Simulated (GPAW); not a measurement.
Two runs on GeS.

The cell holds 4 atoms: 2 Ge and 2 S. Its edges and angles: a = 3.646 Å, b = 4.299 Å, c = 13.700 Å, α = 90.0°, β = 90.0°, γ = 90.0°. It derives from GeS. Vacuum lies along c.

```xyz
4
Lattice="3.6460 0.0000 0.0000 0.0000 4.2990 0.0000 0.0000 0.0000 13.7000" Properties=species:S:1:pos:R:3
Ge    0.9115    1.6005    5.5095
Ge    2.7345    3.7500    8.1905
S     0.9115    2.1594    7.8929
S     2.7345    0.0099    5.8071
```

The first (GPAW, one-shot HSE06 on PBE, PAW, 8×6×1 mesh, static) moved the gap on the mesh from 1.44 eV to 2.14 eV.

Q: What gap does the second give (GPAW, G0W0 on PBE, PAW, 8×6×1 mesh, 105 bands, screening to 36 eV, full frequency, Hilbert transform)?

2.36 eV, that is +0.23 eV from the first. The hybrid holds a fixed share of exchange, while G0W0 computes the screening of this system.

These stock PAW sets were not made for GW; the filled d or f shell of Ge lies in the frozen core, which bears on start and correction.

In the G0W0 run levels were corrected at 1 k point alone, so a gap called «on the mesh» is the least over those, and an edge elsewhere would be missed.

Wall times in the study that this comes from, which may hold more runs than are used here (GPAW, GeS, 4 atoms, cutoff 450 eV), all on 8 MPI ranks of AMD EPYC 7R43 (Zen 3), shared host:

| run | level | k-mesh | bands | screening cutoff | frequencies | wall time |
| --- | --- | --- | --- | --- | --- | --- |
| SCF | PBE | 10×8×1 | – | – | – | 17 s |
| states at fixed density | PBE | 8×6×1 | 236 | – | – | 2.7 min |
| G0W0 | PBE | 8×6×1 | 105 | 36 eV | full frequency | 2.9 min |
| hybrid levels | HSE06 on PBE | 8×6×1 | – | – | – | 8.4 s |

Each time is that of one step. Some steps read the files of earlier runs, which need not all be listed here.

[Paths, hosts, dates, memory and timing lines, banners, echoed tables and standing remarks are left out of the program output.]

[Logs are printed without paths, hosts, clocks, repeated set-up lines and the standing remarks that a program may print on its own settings, such as how far it seeks lower states.]

[Runs of the session that timed out or met a known fault of the program may be left out.]

[Hosts, paths, dates, database ids (printed as entryN), source tags and the programs' standing remarks are cut or masked in the printed files.]
